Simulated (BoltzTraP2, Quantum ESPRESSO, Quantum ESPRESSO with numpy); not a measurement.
# GaAs: deformation potentials from strained cells, part 2 of 2

Aim: how do the band edges of GaAs move and split under small strains?

Quantum ESPRESSO 7.5; DFT PBEsol, scalar-relativistic, plane waves, PseudoDojo norm-conserving pseudopotentials.

So far. Step 6 (Ground state of the strained cell: uniform, -1 %): The run ends at a pressure of 2.54 GPa. Step 8 (Ground state of the strained cell: along z, +1 %): The run ends at a pressure of -0.43 GPa.

## 10. Ground state of the strained cell: along z, -1 %

The opposite sign, so that central differences cancel the even orders.

The cell differs from the one that the last finished run ended in (a 4.018 → 3.978 Å, b 4.018 → 3.978 Å, α 60.2 → 59.8°, β 60.2 → 59.8°, γ 59.7 → 60.3°).

Input file scf.in:

```
&control
   calculation = 'scf'
   prefix = 'x'
   outdir = './tmp'
   pseudo_dir = './pseudo'
   tprnfor = .true.
   tstress = .true.
/
&system
   ibrav = 0
   nat = 2
   ntyp = 2
   ecutwfc = 84.0
   occupations = 'fixed'
   nbnd = 16
/
&electrons
   conv_thr = 1.0d-10
   mixing_beta = 0.7
   electron_maxstep = 100
/
ATOMIC_SPECIES
 Ga     69.7230  Ga.upf
 As     74.9216  As.upf
CELL_PARAMETERS angstrom
     0.000000000    2.826850000    2.798581500
     2.826850000    0.000000000    2.798581500
     2.826850000    2.826850000    0.000000000
ATOMIC_POSITIONS crystal
 Ga     0.000000000   0.000000000   0.000000000
 As     0.750000000   0.750000000   0.750000000
K_POINTS automatic
 8 8 8 0 0 0
```

On the command line:

```bash
$ OMP_NUM_THREADS=1 mpirun -n 8 pw.x -nk 8 -in scf.in > scf.out
```

Log:

```text
[banner, memory and clock lines left out]
Program PWSCF v.7.5

     Message from routine setup:
     using ibrav=0 with symmetry is DISCOURAGED, use correct ibrav instead

     G-vector sticks info

     bravais-lattice index     =            0
     lattice parameter (alat)  =       7.5170  a.u.
     unit-cell volume          =     301.8353 (a.u.)^3
     number of atoms/cell      =            2
     number of atomic types    =            2
     number of electrons       =        28.00
[...]
atom    2 type  2   force =     0.00000000    0.00000000    0.00000000

     Total force =     0.000000     Total SCF correction =     0.000000

     Computing stress (Cartesian axis) and pressure

          total   stress  (Ry/bohr**3)                   (kbar)     P=        9.78
   0.00005292  -0.00000000   0.00000000            7.78       -0.00        0.00
  -0.00000000   0.00005292   0.00000000           -0.00        7.78        0.00
   0.00000000  -0.00000000   0.00009362            0.00       -0.00       13.77

     XML data file, charge density, pseudopotentials, collected wavefunctions
[key lines of the parts left out:]
!    total energy              =    -364.61458408 Ry
convergence has been achieved in   9 iterations
```

The job ended after 7.6 s (8 MPI ranks of Intel Xeon 6975P-C (Granite Rapids), shared host; peak memory 0.25 GiB).

The run ends at a pressure of 0.98 GPa.

## 11. Strained cell: along z, -1 %

Input file bands.in:

```
&control
  verbosity = 'high'
   calculation = 'bands'
   prefix = 'x'
   outdir = './tmp'
   pseudo_dir = './pseudo'
/
&system
  nbnd = 22
   ibrav = 0
   nat = 2
   ntyp = 2
   ecutwfc = 84.0
   occupations = 'fixed'
/
&electrons
  diago_full_acc = .true.
  diago_thr_init = 1.0d-9
   conv_thr = 1.0d-10
   mixing_beta = 0.7
   electron_maxstep = 100
/
ATOMIC_SPECIES
 Ga     69.7230  Ga.upf
 As     74.9216  As.upf
CELL_PARAMETERS angstrom
     0.000000000    2.826850000    2.798581500
     2.826850000    0.000000000    2.798581500
     2.826850000    2.826850000    0.000000000
ATOMIC_POSITIONS crystal
 Ga     0.000000000   0.000000000   0.000000000
 As     0.750000000   0.750000000   0.750000000
K_POINTS crystal
 6
   0.000000000  0.000000000  0.000000000 1
   0.000000000  0.500000000  0.000000000 1
   0.500000000  0.000000000  0.000000000 1
   0.000000000  0.000000000  0.500000000 1
   0.500000000  0.500000000  0.500000000 1
   0.000000000  0.000000000  0.000000000 1
```

On the command line:

```bash
$ OMP_NUM_THREADS=1 mpirun -n 8 pw.x -nk 8 -in bands.in > bands.out
```

Log:

```text
[banner, memory and clock lines left out]
Program PWSCF v.7.5

     Atomic positions and unit cell read from directory:
     ./tmp/x.save/

     Message from routine setup:
     using ibrav=0 with symmetry is DISCOURAGED, use correct ibrav instead

     Message from routine divide_et_impera:
     suboptimal parallelization: some nodes have no k-points

     G-vector sticks info

     bravais-lattice index     =            0
     lattice parameter (alat)  =       7.5170  a.u.
     unit-cell volume          =     301.8353 (a.u.)^3
     number of atoms/cell      =            2
[...]
k =-0.3518 0.3518 0.3553 (  3902 PWs)   bands (ev):

[...]
13.4515  16.4191  19.1559  20.6807  20.7786  21.3397

          k = 0.3518 0.3518-0.3553 (  3902 PWs)   bands (ev):

[...]
13.4515  16.4191  19.1559  20.6807  20.7786  21.3397

     [... levels at further points cut ...]
          k = 0.0000 0.0000 0.0000 (  3839 PWs)   bands (ev):

   -26.4255 -26.4238 -26.4238 -26.4151 -26.4129  -6.0137  -6.0137  -6.0123
    -5.9320  -5.9320  -4.0151   8.7909   8.7909   8.8483   9.3256  12.5037
    12.5301  12.5301  16.2534  18.8899  19.0853  20.2085

     XML data file, pseudopotentials, collected wavefunctions
```

Elapsed: 1.7 s, on 8 MPI ranks; peak memory 0.25 GiB.

From the highest filled level of the list; bands 1 to 14 are filled. Levels at the listed points:

| k1 | k2 | k3 | band 12 (eV) | band 13 (eV) | band 14 (eV) | band 15 (eV) | band 16 (eV) | band 17 (eV) |
| --- | --- | --- | --- | --- | --- | --- | --- | --- |
| 0 | 0 | 0 | -0.0574 | -0.0574 | 0 | 0.4773 | 3.655 | 3.682 |
| 0 | 0.5 | 0 | -6.764 | -1.239 | -1.157 | 0.9182 | 4.529 | 4.603 |
| 0.5 | 0 | 0 | -6.764 | -1.239 | -1.157 | 0.9182 | 4.529 | 4.603 |
| 0 | 0 | 0.5 | -6.764 | -1.239 | -1.157 | 0.9182 | 4.529 | 4.603 |
| 0.5 | 0.5 | 0.5 | -6.764 | -1.239 | -1.157 | 0.9182 | 4.529 | 4.603 |
| 0 | 0 | 0 | -0.0574 | -0.0574 | 0 | 0.4773 | 3.655 | 3.682 |

## 12. Ground state of the strained cell: shear along [111], +1 %

A shear along [111] gives the trigonal potential and C44. The ions follow it, since the sublattices can shift against each other.

The cell differs from the one that the last finished run ended in (a 3.978 → 4.038 Å, b 3.978 → 4.038 Å, c 3.998 → 4.038 Å, α 59.8 → 58.7°, β 59.8 → 58.7°, γ 60.3 → 58.7°).

Input file relax.in:

```
&control
   calculation = 'relax'
   prefix = 'x'
   outdir = './tmp'
   pseudo_dir = './pseudo'
   tprnfor = .true.
   tstress = .true.
   forc_conv_thr = 2.0d-05
   etot_conv_thr = 1.0d-07
   nstep = 40
/
&system
   ibrav = 0
   nat = 2
   ntyp = 2
   ecutwfc = 84.0
   occupations = 'fixed'
   nbnd = 16
/
&electrons
   conv_thr = 1.0d-10
   mixing_beta = 0.7
   electron_maxstep = 100
/
&ions
/
ATOMIC_SPECIES
 Ga     69.7230  Ga.upf
 As     74.9216  As.upf
CELL_PARAMETERS angstrom
     0.056537000    2.855118500    2.855118500
     2.855118500    0.056537000    2.855118500
     2.855118500    2.855118500    0.056537000
ATOMIC_POSITIONS crystal
 Ga     0.000000000   0.000000000   0.000000000
 As     0.750000000   0.750000000   0.750000000
K_POINTS automatic
 8 8 8 0 0 0
```

On the command line:

```bash
$ OMP_NUM_THREADS=1 mpirun -n 8 pw.x -nk 8 -in relax.in > relax.out
```

Log:

```text
[banner, memory and clock lines left out]
Program PWSCF v.7.5

     Message from routine setup:
     using ibrav=0 with symmetry is DISCOURAGED, use correct ibrav instead

     G-vector sticks info

     bravais-lattice index     =            0
     lattice parameter (alat)  =       7.6310  a.u.
     unit-cell volume          =     304.7933 (a.u.)^3
     number of atoms/cell      =            2
     number of atomic types    =            2
     number of electrons       =        28.00
[...]
Gradient error          =      5.7E-07 Ry/Bohr

     bfgs converged in   5 scf cycles and   4 bfgs steps
     (criteria: energy <  1.0E-07 Ry, force <  2.0E-05 Ry/Bohr)

     End of BFGS Geometry Optimization

     Final energy             =    -364.6140664457 Ry

     File ./tmp/x.bfgs deleted, as requested
Begin final coordinates

ATOMIC_POSITIONS (crystal)
Ga              -0.0013154777       -0.0013154777       -0.0013154777
As               0.7513154777        0.7513154777        0.7513154777
End final coordinates

     XML data file, charge density, pseudopotentials, collected wavefunctions
[key lines of the parts left out:]
!    total energy              =    -364.61406645 Ry
convergence has been achieved in   4 iterations
```

It took 26 s on 8 MPI ranks; peak memory 0.25 GiB.

The relaxation ends 1.5 meV an atom lower, with a largest force of 2.5e-5 eV/Å.

## 13. Strained cell: shear along [111], +1 %

Edit bands.in of step 11 so:

```diff
@@ -26,8 +26,8 @@
 CELL_PARAMETERS angstrom
-     0.000000000    2.826850000    2.798581500
-     2.826850000    0.000000000    2.798581500
-     2.826850000    2.826850000    0.000000000
+     0.056537000    2.855118500    2.855118500
+     2.855118500    0.056537000    2.855118500
+     2.855118500    2.855118500    0.056537000
 ATOMIC_POSITIONS crystal
- Ga     0.000000000   0.000000000   0.000000000
- As     0.750000000   0.750000000   0.750000000
+ Ga    -0.001315478  -0.001315478  -0.001315478
+ As     0.751315478   0.751315478   0.751315478
 K_POINTS crystal
```

On the command line:

```bash
$ OMP_NUM_THREADS=1 mpirun -n 8 pw.x -nk 8 -in bands.in > bands.out
```

Log:

```text
[banner, memory and clock lines left out]
Program PWSCF v.7.5

     Atomic positions and unit cell read from directory:
     ./tmp/x.save/

     Message from routine setup:
     using ibrav=0 with symmetry is DISCOURAGED, use correct ibrav instead

     Message from routine divide_et_impera:
     suboptimal parallelization: some nodes have no k-points

     G-vector sticks info

     bravais-lattice index     =            0
     lattice parameter (alat)  =       7.6310  a.u.
     unit-cell volume          =     304.7933 (a.u.)^3
     number of atoms/cell      =            2
[...]
k =-0.3643 0.3572 0.3572 (  3946 PWs)   bands (ev):

[...]
13.2887  16.2167  18.9389  20.1861  20.9095  21.0961

          k = 0.3572 0.3572-0.3643 (  3946 PWs)   bands (ev):

[...]
13.2887  16.2167  18.9389  20.1861  20.9095  21.0961

     [... levels at further points cut ...]
          k = 0.0000 0.0000 0.0000 (  3931 PWs)   bands (ev):

   -26.5536 -26.5486 -26.5486 -26.5377 -26.5377  -6.1344  -6.1344  -6.1344
    -6.0558  -6.0558  -4.0829   8.5020   8.7522   8.7522   9.0924  12.2000
    12.4923  12.4923  16.0976  18.8309  18.8309  20.0638

     XML data file, pseudopotentials, collected wavefunctions
```

Wall time 1.6 s (8 MPI ranks); peak memory 0.25 GiB.

From the highest filled level of the list; bands 1 to 14 are filled. Levels at the listed points:

| k1 | k2 | k3 | band 12 (eV) | band 13 (eV) | band 14 (eV) | band 15 (eV) | band 16 (eV) | band 17 (eV) |
| --- | --- | --- | --- | --- | --- | --- | --- | --- |
| 0 | 0 | 0 | -0.2501 | 0 | 0 | 0.3402 | 3.448 | 3.74 |
| 0 | 0.5 | 0 | -6.735 | -1.333 | -1.209 | 0.7524 | 4.417 | 4.537 |
| 0.5 | 0 | 0 | -6.735 | -1.333 | -1.209 | 0.7524 | 4.417 | 4.537 |
| 0 | 0 | 0.5 | -6.735 | -1.333 | -1.209 | 0.7524 | 4.417 | 4.537 |
| 0.5 | 0.5 | 0.5 | -6.803 | -1.077 | -1.077 | 1.134 | 4.663 | 4.663 |
| 0 | 0 | 0 | -0.2501 | 0 | 0 | 0.3402 | 3.448 | 3.74 |

## 14. Ground state of the strained cell: shear along [111], -1 %

The same strain reversed: the difference of the two runs gives the linear term.

The cell differs from the one that the last finished run ended in (a 4.038 → 3.958 Å, b 4.038 → 3.958 Å, c 4.038 → 3.958 Å, α 58.7 → 61.3°, β 58.7 → 61.3°, γ 58.7 → 61.3°).

Edit relax.in of step 12 so:

```diff
@@ -30,5 +30,5 @@
 CELL_PARAMETERS angstrom
-     0.056537000    2.855118500    2.855118500
-     2.855118500    0.056537000    2.855118500
-     2.855118500    2.855118500    0.056537000
+    -0.056537000    2.798581500    2.798581500
+     2.798581500   -0.056537000    2.798581500
+     2.798581500    2.798581500   -0.056537000
 ATOMIC_POSITIONS crystal
```

On the command line:

```bash
$ OMP_NUM_THREADS=1 mpirun -n 8 pw.x -nk 8 -in relax.in > relax.out
```

Log:

```text
[banner, memory and clock lines left out]
Program PWSCF v.7.5

     Message from routine setup:
     using ibrav=0 with symmetry is DISCOURAGED, use correct ibrav instead

     G-vector sticks info

     bravais-lattice index     =            0
     lattice parameter (alat)  =       7.4799  a.u.
     unit-cell volume          =     304.7921 (a.u.)^3
     number of atoms/cell      =            2
     number of atomic types    =            2
     number of electrons       =        28.00
[...]
Gradient error          =      1.3E-05 Ry/Bohr

     bfgs converged in   5 scf cycles and   4 bfgs steps
     (criteria: energy <  1.0E-07 Ry, force <  2.0E-05 Ry/Bohr)

     End of BFGS Geometry Optimization

     Final energy             =    -364.6140748957 Ry

     File ./tmp/x.bfgs deleted, as requested
Begin final coordinates

ATOMIC_POSITIONS (crystal)
Ga               0.0014880893        0.0014880893        0.0014880893
As               0.7485119107        0.7485119107        0.7485119107
End final coordinates

     XML data file, charge density, pseudopotentials, collected wavefunctions
[key lines of the parts left out:]
!    total energy              =    -364.61407490 Ry
convergence has been achieved in   4 iterations
```

Elapsed: 30 s, on 8 MPI ranks; peak memory 0.25 GiB.

The relaxation ends 2.0 meV an atom lower, with a largest force of 5.9e-4 eV/Å.

## 15. Strained cell: shear along [111], -1 %

Edit bands.in of step 13 so:

```diff
@@ -26,8 +26,8 @@
 CELL_PARAMETERS angstrom
-     0.056537000    2.855118500    2.855118500
-     2.855118500    0.056537000    2.855118500
-     2.855118500    2.855118500    0.056537000
+    -0.056537000    2.798581500    2.798581500
+     2.798581500   -0.056537000    2.798581500
+     2.798581500    2.798581500   -0.056537000
 ATOMIC_POSITIONS crystal
- Ga    -0.001315478  -0.001315478  -0.001315478
- As     0.751315478   0.751315478   0.751315478
+ Ga     0.001488089   0.001488089   0.001488089
+ As     0.748511911   0.748511911   0.748511911
 K_POINTS crystal
```

On the command line:

```bash
$ OMP_NUM_THREADS=1 mpirun -n 8 pw.x -nk 8 -in bands.in > bands.out
```

Log:

```text
[banner, memory and clock lines left out]
Program PWSCF v.7.5

     Atomic positions and unit cell read from directory:
     ./tmp/x.save/

     Message from routine setup:
     using ibrav=0 with symmetry is DISCOURAGED, use correct ibrav instead

     Message from routine divide_et_impera:
     suboptimal parallelization: some nodes have no k-points

     G-vector sticks info

     bravais-lattice index     =            0
     lattice parameter (alat)  =       7.4799  a.u.
     unit-cell volume          =     304.7921 (a.u.)^3
     number of atoms/cell      =            2
[...]
k =-0.3431 0.3501 0.3501 (  3956 PWs)   bands (ev):

[...]
13.3858  16.3251  18.8418  20.1713  20.5572  21.2577

          k = 0.3501 0.3501-0.3431 (  3956 PWs)   bands (ev):

[...]
13.3858  16.3251  18.8418  20.1713  20.5572  21.2577

     [... levels at further points cut ...]
          k = 0.0000 0.0000 0.0000 (  3941 PWs)   bands (ev):

   -26.5524 -26.5524 -26.5448 -26.5382 -26.5382  -6.1342  -6.1342  -6.1341
    -6.0556  -6.0556  -4.0826   8.5968   8.5968   8.8022   9.1056  12.2759
    12.2759  12.6298  16.0984  18.8310  18.8310  20.0957

     XML data file, pseudopotentials, collected wavefunctions
```

Wall time 1.7 s (8 MPI ranks); peak memory 0.25 GiB.

From the highest filled level of the list; bands 1 to 14 are filled. Levels at the listed points:

| k1 | k2 | k3 | band 12 (eV) | band 13 (eV) | band 14 (eV) | band 15 (eV) | band 16 (eV) | band 17 (eV) |
| --- | --- | --- | --- | --- | --- | --- | --- | --- |
| 0 | 0 | 0 | -0.2054 | -0.2054 | 0 | 0.3034 | 3.474 | 3.474 |
| 0 | 0.5 | 0 | -6.821 | -1.284 | -1.162 | 0.8915 | 4.464 | 4.584 |
| 0.5 | 0 | 0 | -6.821 | -1.284 | -1.162 | 0.8915 | 4.464 | 4.584 |
| 0 | 0 | 0.5 | -6.821 | -1.284 | -1.162 | 0.8915 | 4.464 | 4.584 |
| 0.5 | 0.5 | 0.5 | -6.744 | -1.419 | -1.419 | 0.5165 | 4.322 | 4.322 |
| 0 | 0 | 0 | -0.2054 | -0.2054 | 0 | 0.3034 | 3.474 | 3.474 |

## 16. Deformation potentials

Levels of different cells share no zero. Differences between bands need none; single edges are taken against the potential at the nuclei and a deep semicore band.

This step: DFT PBEsol, scalar-relativistic, plane waves, PseudoDojo norm-conserving pseudopotentials (Quantum ESPRESSO with numpy post-processing).

Numbers from this step:

* bulk modulus: 70.8 GPa
* conduction volume potential: -8.721 eV, from the deepest semicore band
* valence volume potential: -1.29 eV, from the deepest semicore band
* C11: 111 GPa
* C12: 50.4 GPa
* C44: 54.8 GPa
* shear deformation potential b: -1.919 eV (Bir-Pikus, valence band at Γ)
* shear deformation potential d: -4.383 eV (Bir-Pikus, valence band at Γ)
* Ξu of the L valleys: 14.18 eV, Herring-Vogt Xi_u of that conduction valley
* effective acoustic potentials: 8.72, 6.34 eV, electrons and holes, as the scattering model takes them: the volume part, with a shear part where a uniaxial potential or b and d were obtained; below cubic symmetry the r.m.s. over the strain directions that were run, each counted once
* volume deformation potential of the gap: -7.431 eV, dE_gap/dlnV
* pressure coefficient of the gap: 104.9 meV/GPa

Central differences at +-0.01; hydro per unit volume strain; trig: xy = yz = xz; mean over a degenerate set; potential at the nuclei: smooth potential under a Gaussian of 0.2 Å, mean over atoms; neither reference gives absolute potentials. Deformation, by row:

| strain | band | point | kx (Å⁻¹) | ky (Å⁻¹) | kz (Å⁻¹) | dE/d(strain), from the electrostatic potential at the nuclei (eV) | the same from the deepest semicore band (eV) | lowest branch less the mean (eV) | highest branch less the mean (eV) |
| --- | --- | --- | --- | --- | --- | --- | --- | --- | --- |
| hydro | conduction | Γ | 0 | 0 | 0 | -8.809 | -8.721 | - | - |
| hydro | conduction | L | -0.556 | 0.556 | -0.556 | -4.143 | -4.056 | - | - |
| hydro | valence | Γ | 0 | 0 | 0 | -1.377 | -1.29 | 0 | 0 |
| zz | conduction | Γ | 0 | 0 | 0 | -8.81 | -8.731 | - | - |
| zz | conduction | L | -0.556 | 0.556 | -0.556 | -4.139 | -4.06 | - | - |
| zz | valence | Γ | 0 | 0 | 0 | -1.378 | -1.298 | -3.838 | 1.919 |
| trig | conduction | Γ | 0 | 0 | 0 | -0.654 | -0.623 | - | - |
| trig | conduction | L | -0.556 | 0.556 | -0.556 | -9.452 | -9.421 | - | - |
| trig | conduction | L | -0.556 | -0.556 | -0.556 | 28.37 | 28.4 | - | - |
| trig | valence | Γ | 0 | 0 | 0 | 0.182 | 0.213 | -15.18 | 7.592 |

One per cent more volume, by uniform scaling, moves the gap of 0.44 eV by -74 meV.

## 17. What came out

| Quantity | Value |
| --- | --- |
| bulk modulus | 70.8 GPa |
| conduction volume potential | -8.721 eV, from the deepest semicore band |
| valence volume potential | -1.29 eV, from the deepest semicore band |
| C11 | 111 GPa |
| C12 | 50.4 GPa |
| C44 | 54.8 GPa |
| shear deformation potential b | -1.919 eV (Bir-Pikus, valence band at Γ) |
| shear deformation potential d | -4.383 eV (Bir-Pikus, valence band at Γ) |
| Ξu of the L valleys | 14.18 eV, Herring-Vogt Xi_u of that conduction valley |
| effective acoustic potentials | 8.72, 6.34 eV, electrons and holes, as the scattering model takes them: the volume part, with a shear part where a uniaxial potential or b and d were obtained; below cubic symmetry the r.m.s. over the strain directions that were run, each counted once |
| volume deformation potential of the gap | -7.431 eV, dE_gap/dlnV |
| pressure coefficient of the gap | 104.9 meV/GPa |

The gap changes by -7.43 eV per unit of uniform volume strain, and by 105 meV per GPa of hydrostatic pressure. Uniform shrinking of the cell opens the gap. Strain of the matching symmetry splits the higher L valleys, which are nearly empty at low doping. Differences between bands need no reference. Shifts of a single edge depend on the reference, and neither one used here is absolute. Spin–orbit coupling is left out, which can shift and split bands of the heavier elements.

Comparison with the measured values:

```
                  quantity  measured  PBEsol PseudoDojo norm-conserving, Quantum ESPRESSO
band gap (direct gap) (eV)     1.412                                      0.44 (-0.97 eV)
```

Measured values from arxiv:0805.2212 (2008).

**Verdict.** The band gap is off by -0.97 eV: a clear miss. Local and semilocal functionals usually give gaps below the measured ones. Zero-point and thermal motion shift the measured gap. No cell relaxation is part of this session.

[Launcher and loader lines and one remark on files are left out of these logs.]

[Logs are printed without paths, hosts, clocks, repeated set-up lines and the standing remarks that a program may print on its own settings, such as how far it seeks lower states.]

[Hosts, paths, dates, database ids (printed as entryN), source tags and the programs' standing remarks are cut or masked in the printed files.]
